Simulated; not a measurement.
# Te_F in LiF (Fm-3m), charge +1

Wanted: the geometry of Te_F at charge +1 in LiF (Fm-3m), and the states that it brings. We take a cell of 54 host atoms with 1 F taken out and 1 Te put in.

Program: an electronic-structure code. Level of theory: plane-wave PAW DFT, PBEsol; relaxation and single points of a defect supercell at fixed charge in a uniform background. Results are calculated unless marked as measured.

## (1) The starting structure

The cell holds 54 atoms: 27 Li, 26 F and 1 Te. Its edges and angles: a = 8.499 Å, b = 8.499 Å, c = 8.499 Å, α = 60.0°, β = 60.0°, γ = 60.0°. It derives from LiF (space group Fm-3m). Nearest the centre at fractional (0.500, 0.500, 0.500): Te28 at 0.00 Å, Li29 at 2.00 Å, Li35 at 2.00 Å, Li51 at 2.00 Å, Li47 at 2.00 Å, Li45 at 2.00 Å, Li33 at 2.00 Å, F12 at 2.83 Å. The cell carries charge +1.

Screening for the image-charge correction: ε∞ = 2.09, ε0 = 9.46, from a response run on this crystal (DFPT, PBEsol) at that run's own cell.

The cell's shortest repeat is 8.5 Å.

The run is spin-polarised, with the moment locked to 2 μB.

## (2) Relaxing the atoms, PBEsol

Each atom starts 0.05 Å or so off its site in a random direction: a symmetric start keeps its symmetry, and would miss off-centre moves and Jahn–Teller distortions. Forces are taken at one point at (¼, ¼, ¼). The cell holds 1 electron fewer than the neutral one, with a uniform background that keeps it neutral on the whole. The moment is locked at 2 μB to get this spin state; other moments, where tried, are runs of their own.

Input file qp1_M2.relax/input.yaml:

```yaml
crystal:
  lattice:
    - [0.0, 6.00988155, 6.00988155]
    - [6.00988155, 0.0, 6.00988155]
    - [6.00988155, 6.00988155, 0.0]
  atoms:
    - { symbol: Li, position: [0.0, 0.0, 0.0] }
    - { symbol: F, position: [0.16666667, 0.16666667, 0.16666667] }
    - { symbol: Li, position: [0.0, 0.0, 0.33333333] }
    - { symbol: F, position: [0.16666667, 0.16666667, 0.5] }
    - { symbol: Li, position: [0.0, 0.0, 0.66666667] }
    - { symbol: F, position: [0.16666667, 0.16666667, 0.83333333] }
    - { symbol: Li, position: [0.0, 0.33333333, 0.0] }
    - { symbol: F, position: [0.16666667, 0.5, 0.16666667] }
    - { symbol: Li, position: [0.0, 0.33333333, 0.33333333] }
    - { symbol: F, position: [0.16666667, 0.5, 0.5] }
    - { symbol: Li, position: [0.0, 0.33333333, 0.66666667] }
    - { symbol: F, position: [0.16666667, 0.5, 0.83333333] }
    - { symbol: Li, position: [0.0, 0.66666667, 0.0] }
    - { symbol: F, position: [0.16666667, 0.83333333, 0.16666667] }
    - { symbol: Li, position: [0.0, 0.66666667, 0.33333333] }
    - { symbol: F, position: [0.16666667, 0.83333333, 0.5] }
    - { symbol: Li, position: [0.0, 0.66666667, 0.66666667] }
    - { symbol: F, position: [0.16666667, 0.83333333, 0.83333333] }
    - { symbol: Li, position: [0.33333333, 0.0, 0.0] }
    - { symbol: F, position: [0.5, 0.16666667, 0.16666667] }
    - { symbol: Li, position: [0.33333333, 0.0, 0.33333333] }
    - { symbol: F, position: [0.5, 0.16666667, 0.5] }
    - { symbol: Li, position: [0.33333333, 0.0, 0.66666667] }
    - { symbol: F, position: [0.5, 0.16666667, 0.83333333] }
    - { symbol: Li, position: [0.33333333, 0.33333333, 0.0] }
    - { symbol: F, position: [0.5, 0.5, 0.16666667] }
    - { symbol: Li, position: [0.33333333, 0.33333333, 0.33333333] }
    - { symbol: Te, position: [0.5, 0.5, 0.5] }
    - { symbol: Li, position: [0.33333333, 0.33333333, 0.66666667] }
    - { symbol: F, position: [0.5, 0.5, 0.83333333] }
    - { symbol: Li, position: [0.33333333, 0.66666667, 0.0] }
    - { symbol: F, position: [0.5, 0.83333333, 0.16666667] }
    - { symbol: Li, position: [0.33333333, 0.66666667, 0.33333333] }
    - { symbol: F, position: [0.5, 0.83333333, 0.5] }
    - { symbol: Li, position: [0.33333333, 0.66666667, 0.66666667] }
    - { symbol: F, position: [0.5, 0.83333333, 0.83333333] }
    - { symbol: Li, position: [0.66666667, 0.0, 0.0] }
    - { symbol: F, position: [0.83333333, 0.16666667, 0.16666667] }
    - { symbol: Li, position: [0.66666667, 0.0, 0.33333333] }
    - { symbol: F, position: [0.83333333, 0.16666667, 0.5] }
    - { symbol: Li, position: [0.66666667, 0.0, 0.66666667] }
    - { symbol: F, position: [0.83333333, 0.16666667, 0.83333333] }
    - { symbol: Li, position: [0.66666667, 0.33333333, 0.0] }
    - { symbol: F, position: [0.83333333, 0.5, 0.16666667] }
    - { symbol: Li, position: [0.66666667, 0.33333333, 0.33333333] }
    - { symbol: F, position: [0.83333333, 0.5, 0.5] }
    - { symbol: Li, position: [0.66666667, 0.33333333, 0.66666667] }
    - { symbol: F, position: [0.83333333, 0.5, 0.83333333] }
    - { symbol: Li, position: [0.66666667, 0.66666667, 0.0] }
    - { symbol: F, position: [0.83333333, 0.83333333, 0.16666667] }
    - { symbol: Li, position: [0.66666667, 0.66666667, 0.33333333] }
    - { symbol: F, position: [0.83333333, 0.83333333, 0.5] }
    - { symbol: Li, position: [0.66666667, 0.66666667, 0.66666667] }
    - { symbol: F, position: [0.83333333, 0.83333333, 0.83333333] }
  host:
    repeats: [3, 3, 3]
    atoms:
      - { symbol: Li, position: [0.0, 0.0, 0.0] }
      - { symbol: F, position: [0.5, 0.5, 0.5] }
total_charge: 1
basis:
  ecutwfc: 420
  xc_grid: 2
hamiltonian:
  xc: pbesol
  pseudopotentials: { kind: paw, paw: { folder: soft_1 }, xc_functional: pbe }
kpoints:
  mp_grid: { grid: [1, 1, 1], shift: [0.25, 0.25, 0.25] }
magnetization:
  spin_polarized: true
  initial_magnetization: 2
  spin_locking: { lock_magnetization: hard }
scf:
  occupations: { method: fixed }
  max_iter: 100
output:
  forces: true
  charged_corrections:
    epsilon: 2.09
    static_epsilon: 9.46
    defect_position: [0.5, 0.5, 0.5]
relax:
  f_tol: 0.02
  max_steps: 80
  random_displacement: { amplitude: 0.05, seed: 4288 }
checkpoint:
  write: "../qp1_M2.relax.run"
  compress: false
  write_wavefunctions: true
  write_every: 100000
```

Run with:

```
> dft run input.yaml --threads 4 --pin off --max-ram 7536MiB --backend cpu --events-out ev --progress --plain --runs-dir out
```

Numbers of over 12 decimals in the logs are rounded to 6 here.

What it wrote:

```text
[... repeated set-up lines and file paths are left out, and long positions are rounded to six places ...]
Engine: dft, aarch64-unknown-linux-gnu
Pseudopotentials: kind: paw
Pseudopotential: Li, paw, valence charge 3, recommended cutoff 420 eV (normal), soft_1/Li.paw
Pseudopotential: F, paw, valence charge 7, recommended cutoff 420 eV (normal), soft_1/F.paw
Pseudopotential: Te, paw, valence charge 16, recommended cutoff 420 eV (normal), soft_1/Te.paw
Functional definition: PBEsol
  exchange = pbesol_x
  correlation = pbesol_c
Crystal: 54 atoms, lattice volume = 434.138 Å³
Basis set: ecut = 420 eV, 8441 PW (Γ), exchange–correlation on 120×120×120 points (8 copies of the dense FFT grid, shifted against one another)
Bands: 194, of which v1, the nominal top of the filled ones, is band 139 counted from 1 (138 counted from 0)
Symmetry: 1 space group operations
k-points: 1
Non-local potential: Li, projectors of the file, l = 0: 3, l = 1: 2, l = 2: 1
Non-local potential: F, projectors of the file, l = 0: 2, l = 1: 2, l = 2: 1
Non-local potential: Te, projectors of the file, l = 0: 2, l = 1: 2, l = 2: 2, l = 3: 1
PAW form: soft (Blöchl's): semilocal exchange-correlation on the pseudo side does not see the compensation charge
PAW frozen core: F, regenerated for the run's functional, and the local potential with it (the file was generated under x = pbe(κ = 0.804, μ = 0.219515), c = pbe(β = 0.066725))
PAW frozen core: Te, regenerated for the run's functional, and the local potential with it (the file was generated under x = pbe(κ = 0.804, μ = 0.219515), c = pbe(β = 0.066725))
PAW one-centre angular grid: Li, 110 points (default); XC on 64 Gauss nodes
PAW one-centre angular grid: F, 110 points (default); XC on 64 Gauss nodes
PAW one-centre angular grid: Te, 590 points (default); XC on 64 Gauss nodes
Initial density: superposition of atomic densities (chi_scale 0.1, normalization cell, long waves kept (reshape's long-wave potential 0.94 eV rms))
Starting moments: Σ|m| = 2 μB on 54 of 54 sites
Initial wavefunctions: pseudopotential atomic-orbital guess
Functional: x = pbesol(κ = 0.804, μ = 0.123457), c = pbesol(β = 0.046)
SCF iter   1: F=—  HF=-33284.731167 eV  |F-HF|=—  |Δ(HF+E_count)|=         —  Δρ=5.76e-2 (↑4.17e-2 ↓5.76e-2)  dr2=7.57e1  dr2_m=8.74e-1  M=2.000 μB ∫|m|=2.046 μB  β_m=0.30  ethr=3.10e-3  ⟨swp⟩=7.0  Hψ=1346  notcnv=0  defer=102
preconditioner: auto → Resta (q_TF=auto, 2.533 Å⁻¹)  ε∞=3.0  [insulator: Δε(μ)=0.053 eV  Ē_g=18.554 eV  n_scr=112 (ndim 8)  ℏωp=26.1 eV  f_vac=0.000  ε∞_Penn≈3.0]
spin=Collinear: Resta preconditioning applied to the charge; magnetization (m = ρ↑ − ρ↓) channel mixes plain (no charge-response kernel on spin).
SCF iter   2: F=—  HF=-33270.855660 eV  |F-HF|=—  |Δ(HF+E_count)|=    1.39e1  Δρ=3.98e-2 (↑2.61e-2 ↓3.98e-2)  dr2=3.21e1  dr2_m=6.18e-1  M=2.000 μB ∫|m|=2.080 μB  β_m=0.45  ethr=3.10e-3  ⟨swp⟩=4.0  Hψ=687  notcnv=0  defer=105
SCF iter   3: F=—  HF=-33268.384652 eV  |F-HF|=—  |Δ(HF+E_count)|=    2.47e0  Δρ=3.16e-2 (↑1.93e-2 ↓3.16e-2)  dr2=6.09e0  dr2_m=5.84e-1  M=2.000 μB ∫|m|=2.197 μB  β_m=0.42  ethr=3.10e-3  ⟨swp⟩=3.5  Hψ=659  notcnv=0  defer=101
SCF iter   4: F=—  HF=-33267.609320 eV  |F-HF|=—  |Δ(HF+E_count)|=   7.75e-1  Δρ=1.73e-2 (↑8.96e-3 ↓1.73e-2)  dr2=1.57e0  dr2_m=3.08e-1  M=2.000 μB ∫|m|=2.168 μB  β_m=0.56  ethr=2.19e-3  ⟨swp⟩=2.0  Hψ=624  notcnv=0  defer=104
SCF iter   5: F=—  HF=-33267.809668 eV  |F-HF|=—  |Δ(HF+E_count)|=   2.00e-1  Δρ=1.45e-2 (↑5.04e-3 ↓1.45e-2)  dr2=1.19e0  dr2_m=1.88e-1  M=2.000 μB ∫|m|=2.127 μB  β_m=0.50  ethr=5.64e-4  ⟨swp⟩=2.5  Hψ=573  notcnv=0  defer=106
SCF iter   6: F=—  HF=-33267.728140 eV  |F-HF|=—  |Δ(HF+E_count)|=   8.15e-2  Δρ=8.33e-3 (↑2.40e-3 ↓8.33e-3)  dr2=3.82e-1  dr2_m=7.37e-2  M=2.000 μB ∫|m|=2.101 μB  β_m=0.70  ethr=4.27e-4  ⟨swp⟩=2.5  Hψ=381  notcnv=0  defer=106
SCF iter   7: F=—  HF=-33267.759984 eV  |F-HF|=—  |Δ(HF+E_count)|=   3.18e-2  Δρ=1.16e-2 (↑1.62e-3 ↓1.16e-2)  dr2=7.16e-1  dr2_m=1.21e-1  M=2.000 μB ∫|m|=2.086 μB  β_m=0.54  ethr=1.38e-4  ⟨swp⟩=2.5  Hψ=514  notcnv=0  defer=106
SCF iter   8: F=—  HF=-33267.744400 eV  |F-HF|=—  |Δ(HF+E_count)|=   1.56e-2  Δρ=7.60e-3 (↑9.09e-4 ↓7.60e-3)  dr2=3.06e-1  dr2_m=5.23e-2  M=2.000 μB ∫|m|=2.077 μB  β_m=0.39  ethr=1.38e-4  ⟨swp⟩=2.5  Hψ=379  notcnv=0  defer=106
SCF iter   9: F=—  HF=-33267.729159 eV  |F-HF|=—  |Δ(HF+E_count)|=   1.52e-2  Δρ=5.83e-3 (↑4.77e-4 ↓5.83e-3)  dr2=1.80e-1  dr2_m=3.28e-2  M=2.000 μB ∫|m|=2.078 μB  β_m=0.70  ethr=1.10e-4  ⟨swp⟩=2.0  Hψ=406  notcnv=0  defer=106
SCF iter  10: F=—  HF=-33267.731949 eV  |F-HF|=—  |Δ(HF+E_count)|=   2.79e-3  Δρ=8.72e-3 (↑4.35e-4 ↓8.72e-3)  dr2=3.85e-1  dr2_m=7.67e-2  M=2.000 μB ∫|m|=2.072 μB  β_m=0.52  ethr=6.46e-5  ⟨swp⟩=2.5  Hψ=378  notcnv=0  defer=106
SCF iter  11: F=—  HF=-33267.730162 eV  |F-HF|=—  |Δ(HF+E_count)|=   1.79e-3  Δρ=8.84e-3 (↑2.76e-4 ↓8.84e-3)  dr2=3.98e-1  dr2_m=7.83e-2  M=2.000 μB ∫|m|=2.071 μB  β_m=0.76  ethr=6.46e-5  ⟨swp⟩=1.5  Hψ=293  notcnv=0  defer=106
SCF iter  12: F=—  HF=-33267.727490 eV  |F-HF|=—  |Δ(HF+E_count)|=   2.67e-3  Δρ=4.82e-3 (↑2.14e-4 ↓4.82e-3)  dr2=1.17e-1  dr2_m=2.28e-2  M=2.000 μB ∫|m|=2.070 μB  β_m=0.63  ethr=6.46e-5  ⟨swp⟩=2.5  Hψ=378  notcnv=0  defer=106
SCF iter  13: F=—  HF=-33267.727944 eV  |F-HF|=—  |Δ(HF+E_count)|=   4.54e-4  Δρ=7.63e-3 (↑2.09e-4 ↓7.63e-3)  dr2=2.92e-1  dr2_m=5.75e-2  M=2.000 μB ∫|m|=2.070 μB  β_m=0.43  ethr=4.21e-5  ⟨swp⟩=2.5  Hψ=379  notcnv=0  defer=106  recentre
SCF iter  14: F=—  HF=-33267.726578 eV  |F-HF|=—  |Δ(HF+E_count)|=   1.37e-3  Δρ=4.60e-3 (↑7.86e-5 ↓4.60e-3)  dr2=1.06e-1  dr2_m=2.09e-2  M=2.000 μB ∫|m|=2.071 μB  β_m=0.22  ethr=4.21e-5  ⟨swp⟩=2.5  Hψ=378  notcnv=0  defer=106
SCF iter  15: F=—  HF=-33267.725434 eV  |F-HF|=—  |Δ(HF+E_count)|=   1.14e-3  Δρ=3.57e-3 (↑3.36e-5 ↓3.57e-3)  dr2=6.49e-2  dr2_m=1.27e-2  M=2.000 μB ∫|m|=2.067 μB  β_m=0.35  ethr=3.82e-5  ⟨swp⟩=1.0  Hψ=292  notcnv=0  defer=106
SCF iter  16: F=-33267.525746 eV  HF=-33267.727490 eV  |F-HF|=2.02e-1  |Δ(HF+E_count)|=   2.06e-3  Δρ=9.34e-3 (↑4.07e-5 ↓9.34e-3)  dr2=4.48e-1  dr2_m=8.67e-2  M=2.000 μB ∫|m|=2.073 μB  β_m=0.18  ethr=2.34e-5  ⟨swp⟩=1.0  Hψ=346  notcnv=0  defer=106  recentre
SCF iter  17: F=-33267.618698 eV  HF=-33267.726417 eV  |F-HF|=1.08e-1  |Δ(HF+E_count)|=   1.07e-3  Δρ=7.47e-3 (↑4.35e-5 ↓7.47e-3)  dr2=2.78e-1  dr2_m=5.55e-2  M=2.000 μB ∫|m|=2.067 μB  β_m=0.12  ethr=2.34e-5  ⟨swp⟩=1.5  Hψ=293  notcnv=0  defer=106
[...]
relax step   5: F+E_penalty+E_count = -33274.96761283 eV  Δ(F+E_penalty+E_count) = -3.166e-2 eV  max|allowed force component| = 3.102e-1 eV/Å  Δτ_max = 0.1774 Å  (8 SCF iters, dr2 threshold 1.23e-6 eV, accepted)
relax step   6: F+E_penalty+E_count = -33274.90724748 eV  Δ(F+E_penalty+E_count) = +6.037e-2 eV  max|allowed force component| = 2.738e-1 eV/Å  Δτ_max = 0.2000 Å  (7 SCF iters, dr2 threshold 6.01e-6 eV, rejected (line search))
relax step   7: F+E_penalty+E_count = -33274.99808819 eV  Δ(F+E_penalty+E_count) = -3.048e-2 eV  max|allowed force component| = 7.334e-2 eV/Å  Δτ_max = 0.0862 Å  (8 SCF iters, accepted)
relax step   8: F+E_penalty+E_count = -33274.99910959 eV  Δ(F+E_penalty+E_count) = -1.021e-3 eV  max|allowed force component| = 2.249e-2 eV/Å  Δτ_max = 0.0036 Å  (6 SCF iters, accepted)
SCF iter   1: F=—  HF=-33275.004371 eV  |F-HF|=—  |Δ(HF+E_count)|=         —  Δρ=2.09e-3 (↑1.82e-3 ↓2.09e-3)  dr2=4.47e-2  dr2_m=7.19e-4  M=2.000 μB ∫|m|=2.083 μB  β_m=0.30  ethr=8.77e-5  ⟨swp⟩=5.5  Hψ=825  notcnv=0  defer=106
SCF iter   2: F=—  HF=-33274.999060 eV  |F-HF|=—  |Δ(HF+E_count)|=   5.31e-3  Δρ=1.34e-3 (↑1.13e-3 ↓1.34e-3)  dr2=1.59e-2  dr2_m=3.61e-4  M=2.000 μB ∫|m|=2.082 μB  β_m=0.51  ethr=1.61e-5  ⟨swp⟩=2.5  Hψ=634  notcnv=0  defer=106
SCF iter   3: F=—  HF=-33274.999191 eV  |F-HF|=—  |Δ(HF+E_count)|=   1.31e-4  Δρ=2.95e-4 (↑2.31e-4 ↓2.95e-4)  dr2=7.64e-4  dr2_m=3.09e-5  M=2.000 μB ∫|m|=2.082 μB  β_m=0.75  ethr=5.73e-6  ⟨swp⟩=3.0  Hψ=553  notcnv=0  defer=106
SCF iter   4: F=—  HF=-33274.999687 eV  |F-HF|=—  |Δ(HF+E_count)|=   4.96e-4  Δρ=1.09e-4 (↑1.01e-4 ↓1.09e-4)  dr2=1.04e-4  dr2_m=6.14e-7  M=2.000 μB ∫|m|=2.082 μB  β_m=0.65  ethr=2.75e-7  ⟨swp⟩=2.5  Hψ=576  notcnv=0  defer=105
SCF iter   5: F=—  HF=-33274.999640 eV  |F-HF|=—  |Δ(HF+E_count)|=   4.66e-5  Δρ=2.19e-5 (↑2.19e-5 ↓2.06e-5)  dr2=4.67e-6  dr2_m=7.47e-8  M=2.000 μB ∫|m|=2.082 μB  β_m=0.73  ethr=3.74e-8  ⟨swp⟩=2.0  Hψ=499  notcnv=0  defer=103
SCF iter   6: F=—  HF=-33275.000202 eV  |F-HF|=—  |Δ(HF+E_count)|=   5.62e-4  Δρ=6.62e-6 (↑5.96e-6 ↓6.62e-6)  dr2=5.02e-7  dr2_m=1.15e-8  M=2.000 μB ∫|m|=2.082 μB  β_m=0.86  ethr=1.68e-9  ⟨swp⟩=2.0  Hψ=571  notcnv=0  defer=103
SCF iter   7: F=—  HF=-33275.000202 eV  |F-HF|=—  |Δ(HF+E_count)|=   4.60e-7  Δρ=4.33e-6 (↑4.27e-6 ↓4.33e-6)  dr2=1.79e-7  dr2_m=2.00e-10  M=2.000 μB ∫|m|=2.082 μB  β_m=0.73  ethr=3.60e-11  ⟨swp⟩=4.0  Hψ=1114  notcnv=0
SCF iter   8: F=-33275.000202 eV  HF=-33275.000202 eV  |F-HF|=5.31e-10  |Δ(HF+E_count)|=   3.41e-8  Δρ=1.08e-6 (↑8.95e-7 ↓1.08e-6)  dr2=9.53e-9  dr2_m=1.83e-10  M=2.000 μB ∫|m|=2.082 μB  ethr=3.60e-11  ⟨swp⟩=3.5  Hψ=899  notcnv=0
SCF 9 converged in 8 iterations: F = -33275.000202 eV  dr2 = 9.53e-9
relax step   9: F+E_penalty+E_count = -33275.00020227 eV  Δ(F+E_penalty+E_count) = -1.093e-3 eV  max|allowed force component| = 1.424e-2 eV/Å  Δτ_max = 0.0388 Å  (8 SCF iters, accepted)
NSCF: frozen V_eff on 1 k-points
the band table was solved once a step of the walk had ended and its energy, with any forces and stress, was formed, with the checks that follow a solve (1849 applications of the Hamiltonian). They found nothing against the state; [...]
SCF converged after 8 iterations
Stability checked in part: among states of this total moment the steps that led to this state did not find it unstable. No probe was made; neither looks for a lower state of another moment (fixed_total_moment; see scf.lower_state_search)
Magnetization: 2.0000 μB (140.0000 up, 138.0000 down)
Absolute magnetization: 2.0784 μB (∫|ρ↑−ρ↓|, with the PAW one-centre terms)
Spin contamination: 0.0026 ħ² per cell (⟨S²⟩ above its minimum at these occupations)
Per-site moments (μB) at R_I (Å): [(7.127712338400497e-6, 0.788085), (-0.000273398, 0.818679), (0.000213819, 0.817777), [... 51 left out ...]
Free energy (F): -33275.000202 eV
Harris-Foulkes:  -33275.000202 eV  (|F-HF|=5.31e-10)
Internal energy: -33275.000202 eV  (E = F + TS)
E sigma→0 (E₀):  -33275.000202 eV
Fermi energy:    5.116275 (↑ 4.657444, ↓ 5.116275) eV
--- Per-component energies (eV) ---
  E_band       = -3213.568622
  E_kinetic    = 5808.421849
  E_local      = -18014.164833  (includes V_loc(G=0)·N_el)
  E_nonlocal   = 1824.849669
  E_hartree    = 6450.786287
  E_xc         = -2361.517192
  E_vxc        = -2995.929250  (∫ρ·V_xc dr)
  E_paw        = -10360.929247  (= ΣΔE_a)
  E_vpaw       = -2738.345862  (= ΣTr[D̂ρ^β])
  E_aug_tail   = 0.026018  (compensation charges beyond the density's cutoff)
  E_ewald      = -16623.951073
  E_core_change = 1.478320  (= ΣΔE_core)
  E_smearing   = -0.000000  (= −TS)
  E_closure    = 0.000000  (closes the sum)
  E_deformation_potential = 16.627675  (in the stress; not in F)
  Σ components = -33275.000202   (vs F -33275.000202, Δ=0.00e0)
--- Forces (eV/Å), atoms counted from 1 ---
  atom   1  Li     0.00041873     0.00058356     0.00101204
  atom   2  F     -0.00168208     0.00075035     0.00006273
  [... 7 atoms left out ...]
  atom  10  F      0.00405410    -0.00465111    -0.00397837
  [... 13 atoms left out ...]
  atom  24  F      0.00064991    -0.00597272     0.00847577
  [... 3 atoms left out ...]
  atom  28  Te    -0.00294851    -0.00323080    -0.00305203
  atom  29  Li    -0.00110909    -0.00671542     0.00142936
  [... 2 atoms left out ...]
  atom  32  F      0.00029056     0.01423879    -0.01372400
  atom  33  Li    -0.00267211     0.00306984    -0.00986424
  [... 1 atom left out ...]
  atom  35  Li    -0.00354019     0.01117446     0.00425618
  [... 9 atoms left out ...]
  atom  45  Li     0.00230855    -0.00239172    -0.00228001
  [... 1 atom left out ...]
  atom  47  Li     0.00464651    -0.01009942     0.00799541
  [... 3 atoms left out ...]
  atom  51  Li     0.00289012     0.01421328    -0.00014414
  [... 3 atoms left out ...]
  max |Σ_I F_I| component: 2.86e-5 eV/Å
--- Charged-cell corrections in eV (Makov–Payne, q = +1.000 e, ε = 9.460) ---
  F (periodic)     = -33275.000202  (uncorrected; the corrections below are reported, never added to it)
  E_corr1          = +0.290309  (monopole, q²α_M/2εL)
  F Makov-Payne    = -33274.709893  (F + E_corr1; no measured alignment; for a localised charge, not one spread in a band: unchecked)
  no potential alignment in this run, which stands beside a crystal: run the host's input off dft write-host-input, and read the two finished runs by dft place-levels (neither reads a slab, a wire or a sheet, whose cell leaves a vacuum)
--- Band table (eV) ---
  k-point 0 ↑: bands = ["-38.6346", "-38.6295", "-38.6265", "-38.6253", [... 186 left out ...] "19.1130", "19.2278", "19.2375", "19.3393"]
  k-point 0 ↓: bands = ["-38.6191", "-38.6139", "-38.6109", "-38.6098", [... 186 left out ...] "19.1312", "19.2903", "19.2974", "19.4436"]
--- Relaxed structure (9 steps of the walk, 8 accepted, 0 SCFs on fresh bases) ---
  F+E_penalty+E_count = -33275.00020227 eV   max|allowed force component| = 1.424e-2 eV/Å
  atoms:
    - { symbol: Li, position: [-0.000577, 0.000575, 0.000377] }
    - { symbol: F, position: [0.165164, 0.166974, 0.166039] }
    [... 7 atoms left out ...]
    - { symbol: F, position: [0.155251, 0.499212, 0.498316] }
    [... 13 atoms left out ...]
    - { symbol: F, position: [0.498960, 0.165551, 0.835417] }
    [... 3 atoms left out ...]
    - { symbol: Te, position: [0.500952, 0.496960, 0.502572] }
    - { symbol: Li, position: [0.299828, 0.301426, 0.676967] }
    [... 2 atoms left out ...]
    - { symbol: F, position: [0.499384, 0.835670, 0.165313] }
    - { symbol: Li, position: [0.301849, 0.682353, 0.301288] }
    [... 1 atom left out ...]
    - { symbol: Li, position: [0.316405, 0.701434, 0.696989] }
    [... 9 atoms left out ...]
    - { symbol: Li, position: [0.677310, 0.302494, 0.299898] }
    [... 1 atom left out ...]
    - { symbol: Li, position: [0.699122, 0.325227, 0.700119] }
    [... 3 atoms left out ...]
    - { symbol: Li, position: [0.695748, 0.701417, 0.317412] }
    [... 3 atoms left out ...]
```

The job ended after 90 s (4 threads of Arm Neoverse V1, shared host; peak memory 1.3 GiB; 5.8 min of CPU time).

The steps of the relaxation:

| step | energy less that of the first step (eV) | largest force component (eV/Å) |
| --- | --- | --- |
| 1 | 0.0000 | 7.1614 |
| 2 | -5.0705 | 3.4055 |
| 3 | -6.5055 | 1.4433 |
| 4 | -7.2101 | 0.1403 |
| 5 | -7.2418 | 0.3102 |
| 6 | -7.1814 | 0.2738 |
| 7 | -7.2722 | 0.0733 |
| 8 | -7.2733 | 0.0225 |
| 9 | -7.2743 | 0.0142 |

Relaxation step 6 was tried and not accepted.

The atoms that moved most (Å, from the sites as typed, ahead of the random displacement, the mean shift of all atoms taken out):

```
atom      dx      dy      dz  length
Li47   0.147   0.402   0.145   0.452
Li29  -0.136  -0.134  -0.394   0.438
Li45  -0.392  -0.131  -0.122   0.431
Li35   0.385   0.086   0.106   0.409
Li51   0.107   0.085   0.383   0.406
Li33  -0.104  -0.376  -0.096   0.402
 F22  -0.085  -0.024  -0.084   0.122
 F30   0.081   0.082   0.023   0.118
```

The largest force component ends at 0.0142 eV/Å, within the tolerance of 0.02 eV/Å. The energy fell by 7.27 eV, counted from the randomly displaced start.

Neighbours of Te28 at the end:

| atom | distance (Å) |
| --- | --- |
| Li47 | 2.389 |
| Li29 | 2.393 |
| Li45 | 2.394 |
| Li35 | 2.401 |
| Li51 | 2.403 |
| Li33 | 2.410 |
| F24 | 2.823 |
| F40 | 2.828 |
| F12 | 2.845 |
| F44 | 2.848 |
| F16 | 2.865 |
| F32 | 2.873 |

[end of part 1 of 2]

[Logs are printed without paths, hosts, clocks, repeated set-up lines and the standing remarks that a program may print on its own settings, such as how far it seeks lower states.]

[Hosts, paths, dates, database ids (printed as entryN), source tags and the programs' standing remarks are cut or masked in the printed files.]

[A defect's name tells the site on which it was built; relaxed atoms can leave that site.]

[For some hosts the program warned that the k-mesh of the response run may be too coarse for force constants and the static dielectric constant; such warnings are not shown here.]
